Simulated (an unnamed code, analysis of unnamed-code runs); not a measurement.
# K2TiF6 (P-3m1), V_K hop (4.3 Å): attempt frequency at charge −1

Aim: the prefactor of a hop in K2TiF6 (P-3m1) (V_K hop (4.3 Å), charge −1) from the modes of the moving atom at the start and at the top of a path found beforehand. Model: a cell of 54 host atoms with 1 K taken out.

Calculated with the unnamed code; plane-wave PAW DFT, PBEsol; finite-difference force constants of the moving atom alone.

### Step 1. The starting structure

The cell holds 53 atoms: 11 K, 6 Ti and 36 F. Its edges and angles: a = 9.892 Å, b = 9.892 Å, c = 9.271 Å, α = 90.0°, β = 90.0°, γ = 120.0°. It derives from K2TiF6 (space group P-3m1). Nearest the centre at fractional (0.500, 0.500, 0.501): F52 at 2.05 Å, F15 at 2.06 Å, F49 at 2.06 Å, F11 at 2.06 Å, K2 at 2.10 Å, Ti34 at 2.88 Å, Ti35 at 2.88 Å, K29 at 3.42 Å. The cell carries charge −1.

The cell's shortest repeat is 9.3 Å.

### Step 2. Vibrations of the moving atom at the start point

Harmonic transition-state theory takes the prefactor from the modes at the minimum and at the top. Only the moving atom is displaced, by 0.02 Å, which takes six displaced runs and a reference; the host's atoms are held.

The input, qm1.start.modes/input.yaml:

```yaml
crystal:
  lattice:
    - [8.56710139, 4.94621829, 0.0]
    - [-8.56710139, 4.94621829, 0.0]
    - [0.0, 0.0, 9.27079575]
  atoms:
    - { symbol: K, position: [-0.00363263, 0.66666783, 0.35614142] }
    - { symbol: K, position: [0.33672584, 0.33649264, 0.35579507] }
    - { symbol: K, position: [0.66712101, -0.00314285, 0.35585773] }
    - { symbol: K, position: [0.00015961, 0.33370281, 0.15256413] }
    - { symbol: K, position: [0.33331405, -0.00036942, 0.1526739] }
    - { symbol: K, position: [0.66631262, 0.66652371, 0.14772489] }
    - { symbol: Ti, position: [0.00501351, 0.00510293, 0.00411383] }
    - { symbol: Ti, position: [0.32805277, 0.66649077, 0.00236497] }
    - { symbol: Ti, position: [0.66655534, 0.32810942, 0.003467] }
    - { symbol: F, position: [0.16430414, 0.00953808, 0.38687569] }
    - { symbol: F, position: [0.48267577, 0.66675805, 0.38088676] }
    - { symbol: F, position: [0.82176883, 0.32443508, 0.38643377] }
    - { symbol: F, position: [0.00972861, 0.16440485, 0.38694573] }
    - { symbol: F, position: [0.32398085, 0.82132644, 0.38518318] }
    - { symbol: F, position: [0.66621582, 0.48218905, 0.38191655] }
    - { symbol: F, position: [0.16946131, 0.51201348, 0.38507329] }
    - { symbol: F, position: [0.51235799, 0.16886809, 0.38631589] }
    - { symbol: F, position: [0.85088883, 0.85103688, 0.38248063] }
    - { symbol: F, position: [0.16214238, 0.16231236, 0.11573973] }
    - { symbol: F, position: [0.48538656, 0.8239182, 0.11558639] }
    - { symbol: F, position: [0.82357517, 0.48579456, 0.11676621] }
    - { symbol: F, position: [0.17089715, 0.66635126, 0.1142103] }
    - { symbol: F, position: [0.50905673, 0.32741405, 0.1170178] }
    - { symbol: F, position: [0.84787268, 0.00524348, 0.11759406] }
    - { symbol: F, position: [0.00512598, 0.84799474, 0.11768132] }
    - { symbol: F, position: [0.32842567, 0.50937498, 0.11572695] }
    - { symbol: F, position: [0.66735992, 0.17140365, 0.11523151] }
    - { symbol: K, position: [-0.0215489, 0.6666226, 0.83480517] }
    - { symbol: K, position: [0.35403314, 0.35405115, 0.83445596] }
    - { symbol: K, position: [0.66661092, -0.0211833, 0.83461035] }
    - { symbol: K, position: [6.967e-05, 0.33359032, 0.65133805] }
    - { symbol: K, position: [0.33338986, -0.0002973, 0.65126486] }
    - { symbol: Ti, position: [0.00300349, 0.00299636, 0.50002309] }
    - { symbol: Ti, position: [0.33052613, 0.6666473, 0.4984304] }
    - { symbol: Ti, position: [0.66667311, 0.33040225, 0.49953837] }
    - { symbol: F, position: [0.15955168, 0.00250901, 0.89007344] }
    - { symbol: F, position: [0.48625768, 0.66663967, 0.89362988] }
    - { symbol: F, position: [0.82394734, 0.33130993, 0.88936939] }
    - { symbol: F, position: [0.00241939, 0.15956033, 0.88994957] }
    - { symbol: F, position: [0.33008658, 0.82335494, 0.88831147] }
    - { symbol: F, position: [0.66577664, 0.48607461, 0.89501] }
    - { symbol: F, position: [0.17340248, 0.50920787, 0.8884757] }
    - { symbol: F, position: [0.50976907, 0.17306809, 0.88950985] }
    - { symbol: F, position: [0.84650024, 0.84654252, 0.89589044] }
    - { symbol: F, position: [0.16070866, 0.16055024, 0.6145398] }
    - { symbol: F, position: [0.48309158, 0.82841891, 0.60797348] }
    - { symbol: F, position: [0.82810144, 0.48327272, 0.60909664] }
    - { symbol: F, position: [0.17260384, 0.66656935, 0.61256367] }
    - { symbol: F, position: [0.50464894, 0.32075372, 0.6089473] }
    - { symbol: F, position: [0.85046439, 0.01220916, 0.60955692] }
    - { symbol: F, position: [0.01201189, 0.85026843, 0.60946048] }
    - { symbol: F, position: [0.32134689, 0.50491481, 0.60795372] }
    - { symbol: F, position: [0.66711878, 0.17291278, 0.6139285] }
  symmetry: { detect: false }
total_charge: -1
basis:
  ecutwfc: 420
  xc_grid: 2
hamiltonian:
  xc: pbesol
kpoints:
  mp_grid: { grid: [1, 1, 1], shift: [0.25, 0.25, 0.25] }
scf:
  occupations: { method: fixed }
  max_iter: 120
phonons:
  supercell: [1, 1, 1]
  displaced_sites: [1]
  amplitude: 0.02
```

The run is started by

```bash
dft run input.yaml --threads 4 --pin off --max-ram 14131MiB --backend cpu --events-out ev --progress --plain --runs-dir out
```

Numbers of over 12 decimals in the logs are rounded to 6 here.

What it wrote:

```text
[... repeated set-up lines and file paths are left out, and long positions are rounded to six places ...]
Engine: dft, aarch64-unknown-linux-gnu
Pseudopotentials: kind: paw
Pseudopotential: K, paw, valence charge 9, recommended cutoff 420 eV (normal), K.paw
Pseudopotential: Ti, paw, valence charge 12, recommended cutoff 420 eV (normal), Ti.paw
Pseudopotential: F, paw, valence charge 7, recommended cutoff 420 eV (normal), F.paw
Functional definition: PBEsol
  exchange = pbesol_x
  correlation = pbesol_c
Crystal: 53 atoms, lattice volume = 785.695 Å³
Basis set: ecut = 420 eV, 15427 PW (Γ), exchange–correlation on 144×144×128 points (8 copies of the dense FFT grid, shifted against one another)
Bands: 265, of which v1, the nominal top of the filled ones, is band 212 counted from 1 (211 counted from 0)
Symmetry: 1 space group operations
k-points: 1
Non-local potential: K, projectors of the file, l = 0: 3, l = 1: 2, l = 2: 2
Non-local potential: Ti, projectors of the file, l = 0: 3, l = 1: 2, l = 2: 3, l = 3: 1
Non-local potential: F, projectors of the file, l = 0: 2, l = 1: 2, l = 2: 1
PAW form: soft (Blöchl's): semilocal exchange-correlation on the pseudo side does not see the compensation charge
PAW frozen core: K, regenerated for the run's functional, and the local potential with it (the file was generated under x = pbe(κ = 0.804, μ = 0.219515), c = pbe(β = 0.066725))
PAW frozen core: Ti, regenerated for the run's functional, and the local potential with it (the file was generated under x = pbe(κ = 0.804, μ = 0.219515), c = pbe(β = 0.066725))
PAW frozen core: F, regenerated for the run's functional, and the local potential with it (the file was generated under x = pbe(κ = 0.804, μ = 0.219515), c = pbe(β = 0.066725))
PAW one-centre angular grid: K, 110 points (default); XC on 64 Gauss nodes
PAW one-centre angular grid: Ti, 590 points (default); XC on 64 Gauss nodes
PAW one-centre angular grid: F, 110 points (default); XC on 64 Gauss nodes
Initial density: superposition of atomic densities (neutral atoms scaled as one to the charged cell's electrons: chi_scale 0, normalization atom), corrected by the library's trained network
Initial wavefunctions: pseudopotential atomic-orbital guess
Functional: x = pbesol(κ = 0.804, μ = 0.123457), c = pbesol(β = 0.046)
SCF iter   1: F=—  HF=-60403.990544 eV  |F-HF|=—  |Δ(HF+E_count)|=         —  Δρ=1.76e-2  dr2=1.48e0  ethr=1.77e-3  ⟨swp⟩=4.0  Hψ=953  notcnv=0  defer=35
preconditioner: auto → Resta (q_TF=auto, 2.462 Å⁻¹)  ε∞=3.7  [insulator: Δε(μ)=4.898 eV  Ē_g=15.647 eV  n_scr=198 (ndim 8)  ℏωp=25.7 eV  f_vac=0.111  ε∞_Penn≈3.7]
SCF iter   2: F=—  HF=-60403.601682 eV  |F-HF|=—  |Δ(HF+E_count)|=   3.89e-1  Δρ=5.35e-3  dr2=2.31e-1  ethr=3.48e-4  ⟨swp⟩=2.0  Hψ=488  notcnv=0  defer=35
SCF iter   3: F=—  HF=-60403.558256 eV  |F-HF|=—  |Δ(HF+E_count)|=   4.34e-2  Δρ=1.76e-3  dr2=2.35e-2  ethr=5.44e-5  ⟨swp⟩=3.0  Hψ=456  notcnv=0  defer=51
SCF iter   4: F=—  HF=-60403.556160 eV  |F-HF|=—  |Δ(HF+E_count)|=   2.10e-3  Δρ=6.70e-4  dr2=3.62e-3  ethr=5.55e-6  ⟨swp⟩=2.0  Hψ=334  notcnv=0  defer=51
SCF iter   5: F=—  HF=-60403.556836 eV  |F-HF|=—  |Δ(HF+E_count)|=   6.76e-4  Δρ=2.15e-4  dr2=3.45e-4  ethr=8.54e-7  ⟨swp⟩=2.0  Hψ=420  notcnv=0  defer=51
SCF iter   6: F=—  HF=-60403.556889 eV  |F-HF|=—  |Δ(HF+E_count)|=   5.33e-5  Δρ=1.16e-4  dr2=8.22e-5  ethr=8.14e-8  ⟨swp⟩=2.0  Hψ=404  notcnv=0  defer=35
SCF iter   7: F=—  HF=-60403.556869 eV  |F-HF|=—  |Δ(HF+E_count)|=   2.02e-5  Δρ=2.20e-5  dr2=6.39e-6  ethr=1.94e-8  ⟨swp⟩=2.0  Hψ=386  notcnv=0  defer=35
SCF iter   8: F=—  HF=-60403.556867 eV  |F-HF|=—  |Δ(HF+E_count)|=   1.87e-6  Δρ=8.39e-6  dr2=7.01e-7  ethr=1.51e-9  ⟨swp⟩=2.0  Hψ=371  notcnv=0  defer=35
SCF iter   9: F=—  HF=-60403.556867 eV  |F-HF|=—  |Δ(HF+E_count)|=   8.62e-8  Δρ=1.03e-5  dr2=6.45e-7  ethr=1.65e-10  ⟨swp⟩=2.0  Hψ=407  notcnv=0  defer=35
SCF iter  10: F=—  HF=-60403.556867 eV  |F-HF|=—  |Δ(HF+E_count)|=   1.53e-7  Δρ=1.75e-6  dr2=3.24e-8  ethr=1.52e-10  ⟨swp⟩=2.0  Hψ=396  notcnv=0  defer=35
[...]
SCF 1 converged in 13 iterations: F = -60403.556867 eV  dr2 = 4.30e-10
  greatest PAW one-centre occupation: 0.999 electrons in one spin orbital (limit 2), on the Ti atom at site 34 (counted from 0), in its partial waves of l = 0
Initial density: handed on by an earlier stage of this run
Initial wavefunctions: those handed on with the density
[...]
SCF 2 converged in 11 iterations: F = -60403.556492 eV  dr2 = 2.76e-11
[...]
SCF 3 converged in 7 iterations: F = -60403.556530 eV  dr2 = 5.18e-11
[...]
SCF 4 converged in 11 iterations: F = -60403.556521 eV  dr2 = 3.69e-11
[...]
SCF 5 converged in 7 iterations: F = -60403.556398 eV  dr2 = 4.89e-11
[...]
SCF iter  10: F=—  HF=-60403.556569 eV  |F-HF|=—  |Δ(HF+E_count)|=   1.21e-9  Δρ=2.15e-7  dr2=3.84e-10  ethr=1.00e-12  ⟨swp⟩=2.0  Hψ=369  notcnv=0  defer=35
SCF iter  11: F=-60403.556569 eV  HF=-60403.556569 eV  |F-HF|=2.91e-11  |Δ(HF+E_count)|=  2.26e-10  Δρ=7.90e-8  dr2=5.09e-11  ethr=1.00e-12  ⟨swp⟩=4.0  Hψ=763  notcnv=0
SCF 6 converged in 11 iterations: F = -60403.556569 eV  dr2 = 5.09e-11
iter 1 solved again at ethr=1.01e-9 eV; its pass at ethr=3.10e-3 eV (dr2=4.27e-6 eV) is discarded
SCF iter   1: F=—  HF=-60403.556686 eV  |F-HF|=—  |Δ(HF+E_count)|=         —  Δρ=1.92e-5  dr2=1.80e-6  ethr=1.01e-9  ⟨swp⟩=3.0  Hψ=1016  notcnv=0  defer=35
SCF iter   2: F=—  HF=-60403.556638 eV  |F-HF|=—  |Δ(HF+E_count)|=   4.84e-5  Δρ=9.98e-6  dr2=5.03e-7  ethr=4.26e-10  ⟨swp⟩=2.0  Hψ=418  notcnv=0  defer=35
SCF iter   3: F=—  HF=-60403.556638 eV  |F-HF|=—  |Δ(HF+E_count)|=   9.43e-8  Δρ=4.84e-6  dr2=1.40e-7  ethr=1.19e-10  ⟨swp⟩=2.0  Hψ=417  notcnv=0  defer=35
SCF iter   4: F=—  HF=-60403.556637 eV  |F-HF|=—  |Δ(HF+E_count)|=   2.97e-8  Δρ=1.21e-6  dr2=1.04e-8  ethr=3.29e-11  ⟨swp⟩=2.0  Hψ=415  notcnv=0  defer=35
SCF iter   5: F=—  HF=-60403.556637 eV  |F-HF|=—  |Δ(HF+E_count)|=   1.37e-9  Δρ=5.23e-7  dr2=2.17e-9  ethr=2.44e-12  ⟨swp⟩=2.0  Hψ=396  notcnv=0  defer=35
SCF iter   6: F=—  HF=-60403.556637 eV  |F-HF|=—  |Δ(HF+E_count)|=  2.04e-10  Δρ=3.29e-7  dr2=7.28e-10  ethr=1.00e-12  ⟨swp⟩=2.0  Hψ=298  notcnv=0  defer=35
SCF iter   7: F=-60403.556637 eV  HF=-60403.556637 eV  |F-HF|=5.09e-11  |Δ(HF+E_count)|=  2.91e-11  Δρ=7.86e-8  dr2=4.63e-11  ethr=1.00e-12  ⟨swp⟩=3.0  Hψ=808  notcnv=0
SCF 7 converged in 7 iterations: F = -60403.556637 eV  dr2 = 4.63e-11
SCF converged after 13 iterations
Free energy (F): -60403.556867 eV
Harris-Foulkes:  -60403.556867 eV  (|F-HF|=9.46e-11)
Internal energy: -60403.556867 eV  (E = F + TS)
E sigma→0 (E₀):  -60403.556867 eV
Fermi energy:    1.274382 eV
--- Per-component energies (eV) ---
  E_band       = -4089.430726
  E_kinetic    = 11852.242851
  E_local      = -37464.012695  (includes V_loc(G=0)·N_el)
  E_nonlocal   = 2818.552234
  E_hartree    = 14291.981409
  E_xc         = -4895.330491
  E_vxc        = -6200.645781  (∫ρ·V_xc dr)
  E_paw        = -21463.376938  (= ΣΔE_a)
  E_vpaw       = -3679.603573  (= ΣTr[D̂ρ^β])
  E_aug_tail   = 0.072913  (compensation charges beyond the density's cutoff)
  E_ewald      = -25547.237127
  E_core_change = 3.550978  (= ΣΔE_core)
  E_smearing   = -0.000000  (= −TS)
  E_closure    = -0.000000  (closes the sum)
  E_deformation_potential = -12.705293  (in the stress; not in F)
  Σ components = -60403.556867   (vs F -60403.556867, Δ=0.00e0)
--- Forces (eV/Å), atoms counted from 1 ---
  atom   1  K     -0.00219009    -0.00073480    -0.00368482
  atom   2  K     -0.00096150     0.00293747    -0.00180040
  [... 8 atoms left out ...]
  atom  11  F     -0.00262775    -0.00171491     0.00124992
  [... 3 atoms left out ...]
  atom  15  F      0.00334397    -0.00063830     0.00045313
  [... 13 atoms left out ...]
  atom  29  K     -0.00115390     0.00199619    -0.00054825
  [... 4 atoms left out ...]
  atom  34  Ti     0.00629938     0.00520517     0.00314309
  atom  35  Ti    -0.00630001     0.00258718     0.00055959
  [... 10 atoms left out ...]
  atom  46  F      0.00060575    -0.00560008    -0.00010058
  atom  47  F     -0.00038544    -0.00421310    -0.00112810
  [... 1 atom left out ...]
  atom  49  F      0.00249657     0.00453875    -0.00067547
  [... 2 atoms left out ...]
  atom  52  F     -0.00256365     0.00320437     0.00013994
  [... 1 atom left out ...]
  max |Σ_I F_I| component: 1.52e-6 eV/Å
--- Band table (eV) ---
  k-point 0: bands = ["-53.6218", "-53.6214", "-53.6213", "-53.5894", [... 257 left out ...] "12.6438", "12.6904", "12.7152", "12.7735"]
--- Phonons: 6 displaced members + reference (amplitude 0.02 Å, Σ member SCF iterations 54) ---
  symmetry images taken by strict's conditions (phonons.symmetry_images: auto; settled by no image being taken that strict refuses)
  force constants formed among 1 of 53 sites (K 1); the other 52 at rest. The modes move the named sites alone.
  the frequencies, the zero-point energy and the sums are of the block with the acoustic sum rule laid on its rows. Row sums over every site: 9.5e-5 eV/Å² at the most
  transpose residual: 7.3e-5 eV/Å²
  largest component of a force at the reference: 2.9e-3 eV/Å on a named site, 8.0e-3 eV/Å on a site at rest
  frequencies among the named sites at Γ of the cell (cm⁻¹): 95.58 111.23 119.14
  unstable modes among the named sites: 0
  frequencies as built, with no sum rule (cm⁻¹): 95.58 111.23 119.14
  zero-point energy: 0.020206 eV/cell   skipped modes (ω ≤ 0): 0
  not written: the harmonic force-constant file, the file of eigenvectors (these modes' are written with the force constants), the density of states and the dispersion, which are of every site
```

It took 70 s on 4 threads of Arm Neoverse V2, shared host; peak memory 1.4 GiB; 4.4 min of CPU time.

Reading the cycles: dr2 is the Hartree energy of the density residual (eV), the measure of convergence; HF is the Harris–Foulkes estimate of the energy, which meets the free energy F at convergence.

This step gave:

| Quantity | Value |
| --- | --- |
| free energy | -60403.5569 eV |
| frequencies of moving atom | 95.58, 111.2, 119.1 cm⁻¹ (negative: imaginary) |

The three modes are 96, 111 and 119 cm⁻¹: all real, a minimum for this atom with the others held.

(Continued in part 2 of 2.)

[Logs are printed without paths, hosts, clocks, repeated set-up lines and the standing remarks that a program may print on its own settings, such as how far it seeks lower states.]

[Hosts, paths, dates, database ids (printed as entryN), source tags and the programs' standing remarks are cut or masked in the printed files.]
